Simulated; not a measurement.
# Fe_Al in Al2O3 (R-3c), charge +1, part 2 of 2

How does the lattice of Al2O3 (R-3c) respond to Fe_Al at charge +1, and which states lie at the filling edge? The model is a cell of 80 host atoms with 1 Al taken out and 1 Fe put in.

Plane-wave PAW DFT, PBEsol; relaxation and single points of a defect supercell at fixed charge in a uniform background.

So far: Starting point; Relaxation, PBEsol.

### 3. Single point on the relaxed structure

Level of this step: plane-wave PAW DFT, PBEsol; single point of a charged defect supercell on the structure relaxed with PBEsol; PAW set soft_1.

The relaxed structure is kept and the sampling changed to a 2×2×2 shifted mesh. This run also reports how far each state near the gap is spread, and the spin density at the nuclei.

The sampling is now a 2×2×2 shifted mesh.

qp1_M4.point/input.yaml reads:

```yaml
crystal:
  checkpoint: "../qp1_M4.relax.run"
  host: checkpoint
total_charge: 1
basis:
  ecutwfc: 420
  xc_grid: 2
hamiltonian:
  xc: pbesol
  pseudopotentials: { kind: paw, paw: { folder: soft_1 }, xc_functional: pbe }
kpoints:
  mp_grid: { grid: [2, 2, 2], shift: [0.5, 0.5, 0.5] }
magnetization:
  spin_polarized: true
  initial_magnetization: 4
  spin_locking: { lock_magnetization: hard }
scf:
  occupations: { method: fermi_dirac, width: 0.01 }
  max_iter: 80
output:
  forces: true
  eigenvalues: true
  charged_corrections:
    epsilon: [3.29, 3.29, 3.26]
    static_epsilon: [9.66, 9.66, 11.75]
    defect_position: [0.426023, 0.426023, 0.426023]
  eigenstates: { localisation: true }
  populations: true
  efg: {}
checkpoint:
  read: "../qp1_M4.relax.run"
  write: "../qp1_M4.point.run"
  compress: false
  write_wavefunctions: false
  write_every: 100000
```

On the command line:

```console
$ dft run input.yaml --threads 4 --pin off --max-ram 15073MiB --backend cpu --events-out ev --progress --plain --runs-dir out
```

Numbers of over 12 decimals in the logs are rounded to 6 here.

Log:

```text
[...]
crystal.checkpoint: the structure is that of <dir>, a `relax` run, at its step 12: its result, under pbesol at a charge of 1 e; 80 atoms read, 1 with a starting moment; crystal.structure_sha256 for this input is
[...]
Crystal: 80 atoms, lattice volume = 684.717 Å³
Basis set: ecut = 420 eV, 13355 PW (Γ), exchange–correlation on 144×144×144 points (8 copies of the dense FFT grid, shifted against one another)
Bands: 280, of which v1, the nominal top of the filled ones, is band 198 counted from 1 (197 counted from 0)
Symmetry: 1 space group operations
[...]
k-points: 4 of 8 (time reversal used)
[...]
Stability of the state it starts from, as read at its close in the collinear treatment: not read negative (Ritz values of 1 − χ₀K, real part plus size of imaginary part, from 1.1 to 1.4, by its mixing steps under no symmetry); [...]
Starting moments: Σ|m| = 4 μB on 1 of 80 sites; this step starts from the density that it was given
[...]
iter 1 solved again at ethr=2.65e-7 eV; its pass at ethr=3.10e-3 eV (dr2=1.05e-3 eV) is discarded
[...]
SCF iter   8: F=-47759.257434 eV  HF=-47759.257434 eV  |F-HF|=3.80e-9  |Δ(HF+E_count)|=   4.95e-9  Δρ=9.11e-7 (↑9.00e-7 ↓9.11e-7)  dr2=1.74e-8  dr2_m=7.65e-10  M=4.000 μB ∫|m|=4.158 μB  ethr=2.53e-11  ⟨swp⟩=8.8  Hψ=7825  notcnv=0
SCF 1 converged in 8 iterations: F = -47759.257434 eV  dr2 = 1.74e-8
[...]
SCF converged after 8 iterations
[...]
Magnetization: 4.0000 μB (200.0000 up, 196.0000 down)
Absolute magnetization: 4.1658 μB (∫|ρ↑−ρ↓|, with the PAW one-centre terms)
[...]
Per-site moments (μB) at R_I (Å): [(0.000536105, 0.759316), (2.904660, 0.746796), (7.191154631781153e-5, 0.766158), [... 77 left out ...]
Free energy (F): -47759.257434 eV
[...]
Internal energy: -47759.257434 eV  (E = F + TS)
E sigma→0 (E₀):  -47759.257434 eV
Entropy (-TS):   -0.000000 eV (-0.000 meV/atom)
Fermi energy:    8.988615 (↑ 9.096221, ↓ 8.313716) eV
[...]
--- Forces (eV/Å), atoms counted from 1 ---
  atom   1  Al    -0.00114028     0.00573484    -0.01435915
  atom   2  Fe     0.00208903     0.01852112    -0.02643772
  [... 15 atoms left out ...]
  atom  18  O      0.00345622    -0.00023227    -0.01079771
  [... 1 atom left out ...]
  atom  20  O      0.00310385    -0.00033149     0.02381120
  [... 4 atoms left out ...]
  atom  25  O      0.00867374     0.00923302     0.00078330
  atom  26  O      0.00818488    -0.01284655     0.01467602
  [... 6 atoms left out ...]
  atom  33  Al    -0.01010799     0.00138047     0.01607211
  [... 13 atoms left out ...]
  atom  47  O     -0.00444012    -0.01065442     0.00767280
  [... 1 atom left out ...]
  atom  49  O     -0.00510038     0.00006145     0.01254692
  [... 3 atoms left out ...]
  atom  53  Al    -0.00681589    -0.00072968     0.01183834
  [... 27 atoms left out ...]
  max |Σ_I F_I| component: 1.51e-5 eV/Å
--- PAW observables at the nuclei: V_zz in 10²¹ V/m², potentials from the cell's mean, atoms counted from 1 ---
  atom   1  Al V_zz =    +1.060359   η = 0.1517   by run symmetry: allowed
            electrostatic potential = -1231.477173 V   contact ρ = 10081.782404 e/Å³   contact ρ_s (e/Å³): all electrons +0.022590, valence +0.023190
  atom   2  Fe V_zz =    -7.194300   η = 0.8410   by run symmetry: allowed
[...]
atom  18  O  V_zz =    +6.546996   η = 0.7387   by run symmetry: allowed
[...]
atom  20  O  V_zz =    +4.913828   η = 0.7637   by run symmetry: allowed
[...]
atom  25  O  V_zz =    -4.102221   η = 0.2425   by run symmetry: allowed
[...]
atom  26  O  V_zz =    +6.542054   η = 0.5112   by run symmetry: allowed
[...]
atom  33  Al V_zz =    +0.674716   η = 0.4002   by run symmetry: allowed
[...]
atom  47  O  V_zz =    +4.373425   η = 0.9815   by run symmetry: allowed
[...]
atom  49  O  V_zz =    -3.458623   η = 0.6737   by run symmetry: allowed
[...]
atom  53  Al V_zz =    -0.656056   η = 0.7887   by run symmetry: allowed
[...]
F Makov-Payne    = n/a  (the rows are of the electrons' constant alone; dft place-levels tells what screens the charge)
[...]
--- Band table (eV; the first three rows and the last of 8) ---
[...]
[... further k-points left out ...]
--- Löwdin populations: 80 sites ---
  site symbol       q [e]    m [muB]
     0     Al      1.7635     0.0038
     1     Fe     14.4117     3.1588
  [... 15 atoms left out ...]
    17      O      6.6891     0.0071
  [... 1 atom left out ...]
    19      O      6.6879     0.1643
  [... 4 atoms left out ...]
    24      O      6.7776     0.1332
    25      O      6.6436     0.1231
  [... 6 atoms left out ...]
    32     Al      1.7602     0.0009
  [... 13 atoms left out ...]
    46      O      6.7315     0.0517
  [... 1 atom left out ...]
    48      O      6.7521     0.2263
  [... 3 atoms left out ...]
    52     Al      1.7615     0.0022
  [... 27 atoms left out ...]
  spilling = 0.007619 (of n_electrons = 396.000000)
```

Wall time 2.3 min (4 threads of Arm Neoverse V1, shared host); peak memory 4.1 GiB.

Under PBEsol at a 2×2×2 shifted mesh the largest force component on this structure is 0.03 eV/Å.

States next to the filling edge at the first k-point, on the run's own zero (eigenstates.tsv). The participation number counts the atoms that a state is spread over, of 80; bands count from 0.

```csv
spin,band,energy (eV),occupation,participation,largest share on,share
down,190,7.374,1.00,32.4,O27,0.06
down,191,7.397,1.00,35.3,O15,0.07
down,192,7.422,1.00,36.2,O35,0.05
down,193,7.440,1.00,38.7,O25,0.08
down,194,7.581,1.00,47.3,O66,0.04
down,195,7.611,1.00,48.1,O25,0.04
down,196,9.029,0.00,1.8,Fe2,0.73
down,197,9.151,0.00,1.7,Fe2,0.75
down,198,9.230,0.00,1.7,Fe2,0.76
down,199,10.810,0.00,2.5,Fe2,0.61
down,200,11.142,0.00,2.2,Fe2,0.65
up,194,7.399,1.00,38.4,O65,0.07
up,195,7.418,1.00,39.7,O57,0.05
up,196,7.424,1.00,36.4,O28,0.06
up,197,7.577,1.00,46.7,O66,0.04
up,198,7.591,1.00,48.6,O55,0.03
up,199,8.954,1.00,4.4,Fe2,0.41
up,200,9.255,0.00,4.1,Fe2,0.44
up,201,14.010,0.00,79.4,O50,0.01
up,202,15.489,0.00,78.7,O18,0.02
up,203,16.560,0.00,78.1,Al64,0.02
up,204,16.649,0.00,77.8,O18,0.02
```

Under PBEsol at the first k-point of a 2×2×2 shifted mesh, the highest filled state is spin up, spread over 4 of 80 atoms, and the lowest empty one, 0.08 eV above it, is spin down, spread over 2 of 80 atoms.

Löwdin populations of the atoms near the centre, and their excess over far atoms of the same element, which can also hold differences between inequivalent host sites (the log counts sites from 0):

```
atom  distance from the centre (Å)  electrons  excess
 Fe2                          0.01     14.412       -
 O26                          1.80      6.644  -0.125
 O20                          1.85      6.688  -0.081
 O49                          1.93      6.752  -0.017
 O18                          1.93      6.689  -0.080
 O47                          2.00      6.732  -0.038
 O25                          2.07      6.778   0.008
 Al1                          2.70      1.763   0.026
```

The largest moments in the atoms' spheres: Fe2 2.90, O49 0.17, O20 0.12, O25 0.10, O26 0.09, O47 0.04 μB.

Isotropic hyperfine couplings from the contact spin densities (Fermi contact term with core polarisation, no dipolar part), the largest:

```csv
atom,isotope,distance from the centre (Å),contact spin density (e/Å³),A (MHz)
Fe2,57Fe,0.01,-3.29,-17.6
O49,17O,1.93,0.691,-15.5
O25,17O,2.07,0.547,-12.3
O20,17O,1.85,0.383,-8.6
O47,17O,2.00,0.321,-7.2
O26,17O,1.80,0.138,-3.1
Al53,27Al,2.83,0.0665,2.9
Al63,27Al,2.84,0.0602,2.6
O18,17O,1.93,0.102,-2.3
Al54,27Al,3.54,0.0398,1.7
```

### 4. Summary of results

| Quantity | Value |
| --- | --- |
| charge | +1 |
| total moment | 4.00 μB, locked in the input |
| energy over the lowest state of this charge, uncorrected | 0.46 eV |
| energy gained in the first finished relaxation of this state as set up | 1.90 eV, from the randomly displaced start |
| largest displacement from the ideal sites | 0.10 Å |
| neighbours of Fe2 | O 1.81, O 1.85, O 1.92, O 1.92, O 1.99, O 2.07 Å |
| correction by place-levels, image charge and alignment (PBEsol) | 0.35 eV |
| move of Fe2 off its site | 0.02 Å |
| highest filled state at the first k-point | spin up, spread over 4 of 80 atoms |
| lowest empty state at the first k-point | 0.08 eV above it, spin down, spread over 2 of 80 atoms |
| largest moment in an atom's sphere | 2.90 μB on Fe2 |
| largest contact hyperfine coupling | -17.6 MHz (57Fe, Fe2) |

At charge +1 the cell relaxes by 1.90 eV from its start (a figure that depends in part on that start) in its first finished relaxation; after the last one (PBEsol) atoms stand up to 0.10 Å from the ideal sites; at the first k-point the highest filled state is spread over 4 of 80 atoms and the lowest empty one lies 0.08 eV above it. place-levels (PBEsol) holds charge +1 at 2 μB (lowest), 4 μB (0.46 eV over the lowest) and 0 μB (0.77 eV over the lowest), and puts (+1/0) at 1.63 eV above the valence top, with a gap of 6.04 eV. Another run of this charge, with another spin or start, lies 0.46 eV lower under PBEsol at a 2×2×2 shifted mesh, so this is not the ground state. The energy fell by 1.905 eV from the randomly displaced start; against the sites as typed, O25 ends farthest off, by 0.10 Å, once the mean shift is taken out. Keep in mind: PBEsol makes the gap too small and tends to spread out bound carriers.

[Logs are printed without paths, hosts, clocks, repeated set-up lines and the standing remarks that a program may print on its own settings, such as how far it seeks lower states.]

[Hosts, paths, dates, database ids (printed as entryN), source tags and the programs' standing remarks are cut or masked in the printed files.]

[A defect's name tells the site on which it was built; relaxed atoms can leave that site.]

[For some hosts the program warned that the k-mesh of the response run may be too coarse for force constants and the static dielectric constant; such warnings are not shown here.]
